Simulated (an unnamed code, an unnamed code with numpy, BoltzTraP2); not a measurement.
# Band extrema and thermoelectric coefficients of RaF2, part 2 of 2

How do electrons and holes move in RaF2? Find the band edges, their curvature and the transport coefficients against doping.

unnamed code; DFT PBE, scalar-relativistic, plane waves, PseudoDojo norm-conserving pseudopotentials.

So far. Step 3 (Run at the given cell): At this level the gap is 6.11 eV on the k-mesh of the self-consistent run, which can miss the band edges. Step 4 (Band mesh and path): On this path the gap is indirect, 6.09 eV, with the valence top between K and Γ and the conduction bottom at Γ. The least direct gap is 6.25 eV.

The database entry behind the starting cell is an old determination (1936), so it need not match the best structure at ambient conditions.

**7. Curvature at the band edges**

The curvature is taken from levels at small steps around each extremum, in 13 directions and at two step lengths.

File input.yaml:

```yaml
crystal:
  lattice:
    - [0.0, 3.184, 3.184]
    - [3.184, 0.0, 3.184]
    - [3.184, 3.184, 0.0]
  atoms:
    - { symbol: Ra, position: [0.0, 0.0, 0.0] }
    - { symbol: F, position: [0.25, 0.25, 0.25] }
    - { symbol: F, position: [0.75, 0.75, 0.75] }
kpoints:
  mp_grid: { grid: [6, 6, 6] }
hamiltonian:
  xc: pbe
  pseudopotentials: { kind: nc, accuracy: standard }
scf:
  occupations: { method: gaussian, width: 0.01 }
  n_extra_bands: 9
output:
  eigenvalues: true
  eigenstates:
    kpoints:
      - [0.0, 0.0, 0.0]
      - [0.0, 0.004053995, 0.004053995]
      - [0.004053995, 0.0, 0.004053995]
      - [0.004053995, 0.004053995, 0.0]
      - [0.002866607, 0.002866607, 0.005733214]
      - [-0.002866607, 0.002866607, 0.0]
      - [0.002866607, 0.005733214, 0.002866607]
      - [-0.002866607, 0.0, 0.002866607]
      [... 98 more points cut here ...]
checkpoint:
  read: start.run
  write: ck
  compress: false
  write_wavefunctions: false
  write_every: 100000
```

The run is started by

```bash
> dft run input.yaml --threads 4 --pin off --max-ram 9216MiB --backend cpu --events-out ev --progress --plain --runs-dir out
```

Numbers of over 12 decimals in the logs are rounded to 6 here.

The program printed:

```text
[...]
Crystal: 3 atoms, lattice volume = 64.558 Å³
Basis set: ecut = 1142.878222 eV, 5769 PW (Γ)
Bands: 26, of which v1, the nominal top of the filled ones, is band 17 counted from 1 (16 counted from 0)
Symmetry: 48 space group operations
[...]
k-points: 16 of 216
[...]
SCF iter   3: F=-5203.247662 eV  HF=-5203.247662 eV  |F-HF|=1.63e-10  |Δ(HF+E_count)|=   1.02e-8  Δρ=1.87e-6  dr2=7.01e-10  ethr=1.10e-10  ⟨swp⟩=1.2  Hψ=1068  notcnv=0
SCF 1 converged in 3 iterations: F = -5203.247662 eV  dr2 = 7.01e-10
[...]
SCF converged after 3 iterations
Free energy (F): -5203.247662 eV
[...]
Internal energy: -5203.247662 eV  (E = F + TS)
E sigma→0 (E₀):  -5203.247662 eV
Fermi energy:    8.168372 eV
[...]
--- Band table (eV; the first three rows and the last of 16) ---
  k-point 0: bands = [... 13 lower, 3.6975, 4.9708, 4.9708, 4.9708, 11.2246, 14.9650, 14.9650, 17.0630, ... 5 higher]
  k-point 1: bands = [... 13 lower, 3.9817, 4.7815, 4.9639, 4.9639, 11.8901, 14.8653, 14.8653, 16.6510, ... 5 higher]
  k-point 2: bands = [... 13 lower, 4.4304, 4.6061, 4.9803, 4.9803, 13.1961, 14.7652, 14.7652, 15.5293, ... 5 higher]
  k-point 15: bands = [... 13 lower, 4.7667, 4.7958, 4.8586, 4.9249, 12.5969, 14.9758, 15.6616, 16.2383, ... 5 higher]
```

It took 7.4 s on 4 threads of Intel Xeon Platinum 8375C at 2.90GHz (Ice Lake), shared host; peak memory 0.75 GiB.

This step gave:

* gap: 6.085 eV
* least direct gap at the extrema: 6.254 eV

Principal masses from central differences at 0.008 and 0.03 1/Å; none where several bands meet, where no mass tensor could be fitted or where the gap at the point is too small for a parabola. Band extrema:

| band | point | k1 | k2 | k3 | valleys in the zone | degeneracy | E - E_VBM (eV) | direct gap there (eV) | m1 (m_e) | m2 (m_e) | m3 (m_e) | DOS mass of one valley (m_e) | conductivity mass (m_e) | non-parabolicity (1/eV) |
| --- | --- | --- | --- | --- | --- | --- | --- | --- | --- | --- | --- | --- | --- | --- |
| conduction | Γ | 0 | 0 | 0 | 1 | 1 | 6.085 | 6.254 | 0.418 | 0.418 | 0.418 | 0.418 | 0.418 | - |
| valence | Γ-K 0.65 | 0 | 0.2439 | -0.2439 | 12 | 1 | 0 | 8.143 | 2.5 | 3.11 | 7.8 | 3.93 | 3.53 | - |

Cartesian directions of the cell. Directional masses, by row:

| band | point | branch from the edge | offset from the edge (eV) | m along 100 (m_e) | m along 010 (m_e) | m along 001 (m_e) | m along 110 (m_e) | m along 101 (m_e) | m along 011 (m_e) | m along 111 (m_e) |
| --- | --- | --- | --- | --- | --- | --- | --- | --- | --- | --- |
| conduction | Γ | 1 | 0 | 0.418 | 0.418 | 0.418 | 0.418 | 0.418 | 0.418 | 0.418 |
| valence | Γ-K 0.65 | 1 | 0 | 3.11 | 3.79 | 3.79 | 3.41 | 3.41 | 7.81 | 5.19 |

Band alignment, in eV, zero at the valence-band maximum:

|  | energy (eV) |
| --- | --- |
| conduction Γ | 6.08 |
| valence Γ-K 0.65 | 0.00 |

The refined gap is 6.085 eV, 28 meV under the value on the ground-state mesh, which misses an extremum. Spin–orbit coupling is left out, and with these heavy atoms it can move the edges and change the masses.

**8. Transport from the interpolated bands**

The bands are interpolated by star functions and summed on a fine mesh. With rigid bands and one relaxation time τ, the Seebeck coefficient is free of τ and the conductivities scale with it.

This step: DFT PBE, scalar-relativistic, plane waves, PseudoDojo norm-conserving pseudopotentials (unnamed code with numpy post-processing).

This step gave:

```yaml
hole_density_of_states_mass_at_300_k: 24.1 m_e, all valleys
electron_density_of_states_mass_at_300_k: 0.421 m_e, all valleys; rough where light
gap_used: 6.085 eV
```

Rigid bands, constant relaxation time; rows that the mesh does not resolve are left out; x, y and z agree. Transport, by row, the first 40 of 48 rows:

| T (K) | doping (cm^-3, + holes) | mu - E_VBM (eV) | S x (uV/K) | sigma/tau x (1/(Ω m s)) | kappa_e/tau x (W/(m K s)) | S² sigma/tau x (W/(m K² s)) | R_H, B along z (cm³/C) | Lorenz number (1e-8 V²/K²) | conductivity mass (m_e) | minority/majority carriers | mean S with tau ~ 1/DOS (uV/K) |
| --- | --- | --- | --- | --- | --- | --- | --- | --- | --- | --- | --- |
| 200 | -1.00e21 | 6.863 | -9.9 | 5.31e19 | 2.59e14 | 5.25e9 | -0.00625 | 2.44 | 0.531 | 3.60e-172 | -3.8 |
| 200 | -3.00e20 | 6.456 | -19.4 | 1.82e19 | 8.87e13 | 6.88e9 | -0.0208 | 2.44 | 0.465 | 1.10e-162 | -12.2 |
| 200 | -1.00e20 | 6.267 | -39.4 | 6.40e18 | 3.04e13 | 9.94e9 | -0.0625 | 2.37 | 0.44 | 1.80e-157 | -27.1 |
| 200 | -3.00e19 | 6.165 | -83.8 | 1.97e18 | 8.68e12 | 1.38e10 | -0.208 | 2.21 | 0.429 | 2.30e-154 | -56.9 |
| 200 | -1.00e19 | 6.118 | -148.5 | 6.62e17 | 2.69e12 | 1.46e10 | -0.624 | 2.03 | 0.426 | 1.00e-152 | -112.9 |
| 200 | -3.00e18 | 6.086 | -239.6 | 2.00e17 | 7.63e11 | 1.15e10 | -2.07 | 1.9 | 0.422 | 2.20e-151 | -198.1 |
| 200 | -1.00e18 | 6.064 | -330.4 | 6.68e16 | 2.49e11 | 7.30e9 | -6.22 | 1.86 | 0.422 | 2.40e-150 | -286.5 |
| 200 | -1.00e17 | 6.023 | -527.1 | 6.69e15 | 2.46e10 | 1.86e9 | -62.2 | 1.84 | 0.421 | 2.60e-148 | -482 |
| 200 | 1.00e17 | 0.1658 | 1038 | 6.80e14 | 2.19e9 | 7.32e8 | 54.3 | 1.61 | 4.15 | 2.60e-148 | 977.5 |
| 200 | 1.00e18 | 0.1261 | 839.6 | 6.80e15 | 2.19e10 | 4.79e9 | 5.43 | 1.61 | 4.15 | 2.60e-150 | 779 |
| 200 | 3.00e18 | 0.1071 | 744.9 | 2.04e16 | 6.58e10 | 1.13e10 | 1.81 | 1.61 | 4.15 | 2.90e-151 | 684.4 |
| 200 | 1.00e19 | 0.0864 | 641.2 | 6.80e16 | 2.19e11 | 2.79e10 | 0.543 | 1.61 | 4.15 | 2.60e-152 | 580.7 |
| 200 | 3.00e19 | 0.0674 | 546.7 | 2.04e17 | 6.57e11 | 6.09e10 | 0.181 | 1.61 | 4.15 | 2.90e-153 | 486.3 |
| 200 | 1.00e20 | 0.0463 | 443.4 | 6.78e17 | 2.19e12 | 1.33e11 | 0.0543 | 1.61 | 4.16 | 2.50e-154 | 383.2 |
| 200 | 3.00e20 | 0.0267 | 350 | 2.02e18 | 6.54e12 | 2.48e11 | 0.018 | 1.62 | 4.18 | 2.70e-155 | 290.7 |
| 200 | 1.00e21 | 0.0034 | 250.4 | 6.63e18 | 2.15e13 | 4.15e11 | 0.00537 | 1.62 | 4.25 | 2.10e-156 | 193.8 |
| 300 | -1.00e21 | 6.862 | -13.4 | 5.31e19 | 3.88e14 | 9.50e9 | -0.00625 | 2.43 | 0.531 | 1.50e-115 | -5.5 |
| 300 | -3.00e20 | 6.455 | -29 | 1.82e19 | 1.31e14 | 1.53e10 | -0.0208 | 2.41 | 0.464 | 3.70e-108 | -17.1 |
| 300 | -1.00e20 | 6.265 | -58.3 | 6.39e18 | 4.41e13 | 2.17e10 | -0.0625 | 2.3 | 0.441 | 1.70e-104 | -39.8 |
| 300 | -3.00e19 | 6.16 | -117.4 | 1.96e18 | 1.23e13 | 2.70e10 | -0.208 | 2.1 | 0.431 | 3.20e-102 | -85.7 |
| 300 | -1.00e19 | 6.107 | -193.4 | 6.59e17 | 3.87e12 | 2.46e10 | -0.624 | 1.96 | 0.428 | 7.40e-101 | -153.6 |
| 300 | -3.00e18 | 6.067 | -289.7 | 1.99e17 | 1.12e12 | 1.67e10 | -2.08 | 1.88 | 0.426 | 1.20e-99 | -246.1 |
| 300 | -1.00e18 | 6.036 | -382.1 | 6.63e16 | 3.70e11 | 9.68e9 | -6.23 | 1.86 | 0.425 | 1.20e-98 | -337.2 |
| 300 | -1.00e17 | 5.976 | -579.5 | 6.63e15 | 3.68e10 | 2.23e9 | -62.3 | 1.85 | 0.425 | 1.20e-96 | -534 |
| 300 | 1.00e17 | 0.2662 | 1082 | 5.97e14 | 2.27e9 | 6.99e8 | 53.1 | 1.27 | 4.72 | 1.20e-96 | 1032 |
| 300 | 1.00e18 | 0.2067 | 883.8 | 5.97e15 | 2.27e10 | 4.66e9 | 5.31 | 1.27 | 4.72 | 1.20e-98 | 833.6 |
| 300 | 3.00e18 | 0.1783 | 789.2 | 1.79e16 | 6.82e10 | 1.12e10 | 1.77 | 1.27 | 4.72 | 1.40e-99 | 739 |
| 300 | 1.00e19 | 0.1471 | 685.4 | 5.97e16 | 2.27e11 | 2.80e10 | 0.531 | 1.27 | 4.72 | 1.20e-100 | 635.3 |
| 300 | 3.00e19 | 0.1187 | 590.8 | 1.79e17 | 6.82e11 | 6.25e10 | 0.177 | 1.27 | 4.72 | 1.40e-101 | 540.7 |
| 300 | 1.00e20 | 0.0874 | 487.2 | 5.96e17 | 2.27e12 | 1.41e11 | 0.053 | 1.27 | 4.73 | 1.20e-102 | 437.3 |
| 300 | 3.00e20 | 0.0584 | 393 | 1.78e18 | 6.79e12 | 2.75e11 | 0.0176 | 1.27 | 4.75 | 1.30e-103 | 343.6 |
| 300 | 1.00e21 | 0.0254 | 290.6 | 5.84e18 | 2.23e13 | 4.93e11 | 0.00525 | 1.27 | 4.82 | 1.10e-104 | 243.3 |
| 400 | -1.00e21 | 6.861 | -17.6 | 5.30e19 | 5.14e14 | 1.65e10 | -0.00625 | 2.42 | 0.531 | 1.70e-86 | -7.4 |
| 400 | -3.00e20 | 6.453 | -38.5 | 1.82e19 | 1.73e14 | 2.70e10 | -0.0208 | 2.37 | 0.465 | 7.80e-81 | -22.3 |
| 400 | -1.00e20 | 6.262 | -76.2 | 6.37e18 | 5.68e13 | 3.70e10 | -0.0625 | 2.23 | 0.442 | 6.00e-78 | -52.4 |
| 400 | -3.00e19 | 6.153 | -145.5 | 1.95e18 | 1.58e13 | 4.14e10 | -0.208 | 2.03 | 0.433 | 4.70e-76 | -110.6 |
| 400 | -1.00e19 | 6.094 | -227.3 | 6.56e17 | 5.04e12 | 3.39e10 | -0.624 | 1.92 | 0.43 | 7.80e-75 | -185.8 |
| 400 | -3.00e18 | 6.045 | -326.1 | 1.97e17 | 1.48e12 | 2.10e10 | -2.08 | 1.87 | 0.428 | 1.10e-73 | -281.7 |
| 400 | -1.00e18 | 6.005 | -419.3 | 6.58e16 | 4.89e11 | 1.16e10 | -6.24 | 1.86 | 0.428 | 1.00e-72 | -374.1 |
| 400 | -1.00e17 | 5.924 | -617 | 6.59e15 | 4.87e10 | 2.51e9 | -62.4 | 1.85 | 0.428 | 1.10e-70 | -571.4 |

Mean of the diagonal. Seebeck coefficient against p-type doping:

| p-type doping (cm^-3) | 200 K (μV/K) | 300 K (μV/K) | 400 K (μV/K) |
| --- | --- | --- | --- |
| 1.0e17 | 1038 | 1082 | 1107 |
| 1.0e18 | 840 | 884 | 908 |
| 3.0e18 | 745 | 789 | 814 |
| 1.0e19 | 641 | 685 | 710 |
| 3.0e19 | 547 | 591 | 616 |
| 1.0e20 | 443 | 487 | 512 |
| 3.0e20 | 350 | 393 | 417 |
| 1.0e21 | 250 | 291 | 314 |

The density of states has structure finer than the step of the table below, so its rows give means over 0.25 eV, whole bins alone (the curve runs from -1.5 to 7.58 eV). Peaks (eV: height): -1.020: 9.66, -0.340: 11.7, -0.140: 20.6.

The density of states by energy, zero at the valence-band maximum; means over each step:

| energy (eV) | density of states (states/eV/cell) |
| --- | --- |
| -1.25 | 4.91 |
| -1.00 | 8.11 |
| -0.75 | 7.58 |
| -0.50 | 7.56 |
| -0.25 | 11.9 |
| 0.00 | 7.20 |
| 0.25 | 0 |
| 0.50 | 0 |
| 0.75 | 0 |
| 1.00 | 0 |
| 1.25 | 0 |
| 1.50 | 0 |
| 1.75 | 0 |
| 2.00 | 0 |
| 2.25 | 0 |
| 2.50 | 0 |
| 2.75 | 0 |
| 3.00 | 0 |
| 3.25 | 0 |
| 3.50 | 0 |
| 3.75 | 0 |
| 4.00 | 0 |
| 4.25 | 0 |
| 4.50 | 0 |
| 4.75 | 0 |
| 5.00 | 0 |
| 5.25 | 0 |
| 5.50 | 0 |
| 5.75 | 0 |
| 6.00 | 0.00314 |
| 6.25 | 0.0499 |
| 6.50 | 0.0887 |
| 6.75 | 0.123 |
| 7.00 | 0.163 |
| 7.25 | 0.420 |

Settings: bands on 16×16×16 points, 940 star functions (5 a point), sums on 99×99×99; no shift of the gap.

The thermal density-of-states mass of electrons, 0.42 mₑ, agrees with 0.42 mₑ from the curvature and the valley count.

**9. BoltzTraP2**

BoltzTraP2 reads the same dense bands, as an independent check.

This step: DFT PBE, scalar-relativistic, plane waves, PseudoDojo norm-conserving pseudopotentials; rigid bands, constant relaxation time (BoltzTraP2 26.3.1).

The run is started by

```bash
> btp2 -vv -n 4 interpolate -m 3 -e -0.18 -E 0.18 boltztrap.boltztrap
> btp2 -vv -n 4 integrate interpolation.bt2 200:401:100
```

The program printed:

```text
[... loader messages cut ...]
INFO    │ successfully loaded a VASP calculation
INFO    │ Fermi energy: 0.300682
INFO    │ Number of independent second-order linear response tensors: 1
INFO    │ Nvalence (before BANDANA) = 34.0
INFO    │ BANDANA output
INFO    │ 11 0.132375 0.153332 True
INFO    │ 12 0.135882 0.174096 True
INFO    │ 13 0.135882 0.176370 True
INFO    │ 14 0.155138 0.182674 True
INFO    │ 15 0.177644 0.186784 True
INFO    │ 16 0.178024 0.188866 True
INFO    │ 17 0.412497 0.520188 True
INFO    │ Nvalence (after BANDANA chops off low and high lying bands) = 12.0
INFO    │ there are 145 irreducible k points in the input
INFO    │ 435 irreducible k points have been requested
INFO    │ 48 unique rotations
INFO    │ 20880 total k points in the sphere
INFO    │ 556 irreducible k points have been generated
INFO    │ the interpolation took 0.113 s
INFO    │ about to save the results to <dir>
INFO    │ saving the results took 0.0394 s
INFO    │ successfully loaded a BT2 calculation
INFO    │ Fermi energy: 0.300682
INFO    │ sucessfully loaded interpolation.bt2
INFO    │ rebuilding the bands took 0.284 s
INFO    │ computing the DOS took 0.172 s
INFO    │ smoothing the DOS took 0.000614 s
INFO    │ Temperatures: [200. 300. 400.]
INFO    │ Fermi level from DFT: 0.300682
INFO    │ Refined Fermi level: 0.300721
INFO    │ Intrinsic chemical potential for each T: [0.30072063 0.30072063 0.30072063]
INFO    │ Chemical potentials: [0.1442962  0.14461285 0.1449295  ... 0.50717553 0.50749218 0.50780883]
INFO    │ computing the FD moments took 0.471 s
INFO    │ trace output file: interpolation.trace
INFO    │ conductivity/seebeck output file: interpolation.condtens
INFO    │ Hall coefficient output file: interpolation.halltens
INFO    │ JSON output file: interpolation.btj
```

The job ended after 5.1 s (4 threads; peak memory 0.9 GiB).

Resolved: 1.6 or more steps of the interpolation mesh to the thermal or Fermi wavevector, and some 400 points in the thermal shell; interpolated between the rows of .condtens and .halltens to the stated doping; x, y and z agree. Transport, by row:

| T (K) | doping (cm^-3, + holes) | mu - E_VBM (eV) | S x (uV/K) | sigma/tau x (1/(Ω m s)) | kappa_e/tau x (W/(m K s)) | R_H xyz, B along z (cm³/C) | resolved by the mesh |
| --- | --- | --- | --- | --- | --- | --- | --- |
| 200 | -1.00e21 | 6.863 | -1.9 | 6.06e19 | 2.41e14 | -0.00548 | no |
| 200 | -3.00e20 | 6.452 | 16.7 | 1.76e19 | 8.51e13 | -0.0215 | no |
| 200 | -1.00e20 | 6.268 | -47.7 | 5.97e18 | 3.41e13 | -0.0669 | no |
| 200 | -3.00e19 | 6.164 | -76.2 | 1.82e18 | 9.59e12 | -0.225 | no |
| 200 | -1.00e19 | 6.117 | -152 | 6.58e17 | 2.48e12 | -0.628 | no |
| 200 | -1.00e18 | 6.063 | -326.9 | 6.60e16 | 2.52e11 | -6.3 | no |
| 200 | 1.00e18 | 0.1261 | 839.3 | 6.81e15 | 2.18e10 | 5.41 | yes |
| 200 | 1.00e19 | 0.0864 | 641 | 6.81e16 | 2.19e11 | 0.541 | yes |
| 200 | 3.00e19 | 0.0674 | 546.5 | 2.04e17 | 6.58e11 | 0.18 | yes |
| 200 | 1.00e20 | 0.0464 | 443.2 | 6.80e17 | 2.19e12 | 0.054 | yes |
| 200 | 3.00e20 | 0.0267 | 349.8 | 2.03e18 | 6.54e12 | 0.018 | yes |
| 200 | 1.00e21 | 0.0034 | 250.1 | 6.65e18 | 2.15e13 | 0.00535 | yes |
| 300 | -1.00e21 | 6.863 | -12.9 | 5.69e19 | 3.62e14 | -0.00584 | no |
| 300 | -3.00e20 | 6.453 | -15.3 | 1.77e19 | 1.36e14 | -0.0214 | no |
| 300 | -1.00e20 | 6.266 | -63.7 | 6.34e18 | 4.52e13 | -0.0628 | no |
| 300 | -3.00e19 | 6.16 | -116.9 | 1.90e18 | 1.27e13 | -0.214 | no |
| 300 | -1.00e19 | 6.107 | -191.5 | 6.51e17 | 3.81e12 | -0.632 | no |
| 300 | -1.00e18 | 6.035 | -379.9 | 6.53e16 | 3.67e11 | -6.33 | no |
| 300 | 1.00e18 | 0.2067 | 883.6 | 5.98e15 | 2.27e10 | 5.3 | yes |
| 300 | 1.00e19 | 0.1471 | 685.2 | 5.98e16 | 2.28e11 | 0.53 | yes |
| 300 | 3.00e19 | 0.1187 | 590.6 | 1.79e17 | 6.83e11 | 0.177 | yes |
| 300 | 1.00e20 | 0.0874 | 487 | 5.97e17 | 2.27e12 | 0.0529 | yes |
| 300 | 3.00e20 | 0.0584 | 392.7 | 1.78e18 | 6.80e12 | 0.0176 | yes |
| 300 | 1.00e21 | 0.0254 | 290.4 | 5.85e18 | 2.24e13 | 0.00524 | yes |
| 400 | -1.00e21 | 6.862 | -18.5 | 5.50e19 | 4.92e14 | -0.00603 | yes |
| 400 | -3.00e20 | 6.452 | -33.5 | 1.79e19 | 1.77e14 | -0.0211 | no |
| 400 | -1.00e20 | 6.263 | -78.7 | 6.40e18 | 5.68e13 | -0.0621 | no |
| 400 | -3.00e19 | 6.153 | -145.8 | 1.92e18 | 1.61e13 | -0.212 | no |
| 400 | -1.00e19 | 6.093 | -226 | 6.46e17 | 5.06e12 | -0.633 | no |
| 400 | -1.00e18 | 6.004 | -417.7 | 6.49e16 | 4.90e11 | -6.33 | no |
| 400 | 1.00e18 | 0.2918 | 908.2 | 5.24e15 | 2.11e10 | 5.16 | yes |
| 400 | 1.00e19 | 0.2124 | 710 | 5.24e16 | 2.13e11 | 0.516 | yes |
| 400 | 3.00e19 | 0.1745 | 615.3 | 1.57e17 | 6.41e11 | 0.172 | yes |
| 400 | 1.00e20 | 0.1328 | 511.6 | 5.23e17 | 2.14e12 | 0.0515 | yes |
| 400 | 3.00e20 | 0.0945 | 417.1 | 1.56e18 | 6.39e12 | 0.0171 | yes |
| 400 | 1.00e21 | 0.0514 | 313.8 | 5.14e18 | 2.11e13 | 0.00509 | yes |

Where its mesh resolves the carriers it lies within 1 µV/K of the own sums, in the mean over directions.

**10. Outcome**

```yaml
gap: 6.085 eV, indirect
valence_band_maximum: Γ–K at 0.65
conduction_band_minimum: Γ
electron_masses_m: 0.418, 0.418, 0.418
hole_masses_m: 2.5, 3.11, 7.8
hole_valleys: 12
seebeck_coefficient_at_300_k_n_type_1e19_cm_minus3_x_y_z: -193, -193, -193 µV/K
seebeck_coefficient_at_300_k_p_type_1e19_cm_minus3_x_y_z: 685, 685, 685 µV/K
```

**Reading.** RaF2 has an indirect gap of 6.08 eV at this level, from Γ–K at 0.65 to Γ, with conductivity masses of 0.42 mₑ (from the curvature) for electrons and 3.5 mₑ for holes. The conduction valley is nearly isotropic. At 1e20 cm⁻³ and 300 K the power factor over τ is larger for holes, by a factor of 6.5; equal relaxation times are assumed, which favours heavy bands. BoltzTraP2 and the finer own interpolation differ by 0 µV/K in the median over 19 shared points, 1 at most. Between 1e17 and 1e18 cm⁻³ the Seebeck coefficient of holes falls by 199 µV/K, the (k/e) ln 10 = 198 µV/K a decade of a non-degenerate gas. At 300 K and 1e18 cm⁻³ the holes give a Lorenz number of 1.27e-8 V²/K², against 1.86e-8 for one parabolic band: bands that are flat along one direction or narrow against kT pull it down (1.49e-8 in two dimensions). Holes this heavy tend to trap themselves as small polarons, for which band transport fails. Holes in wide-gap halides tend to trap themselves and hop, and such crystals are hard to dope, so the p-type rows are formal. Semilocal functionals usually give gaps that are too small, and light masses that are too light along with them. Spin–orbit coupling is left out, which can shift and split bands of the heavier elements. The cell is held at the given size, where this functional leaves a pressure of 1.7 GPa; gaps, masses and elastic constants belong to that cell.

[Launcher and loader lines and one remark on files are left out of these logs.]

[Logs are printed without paths, hosts, clocks, repeated set-up lines and the standing remarks that a program may print on its own settings, such as how far it seeks lower states.]

[Hosts, paths, dates, database ids (printed as entryN), source tags and the programs' standing remarks are cut or masked in the printed files.]
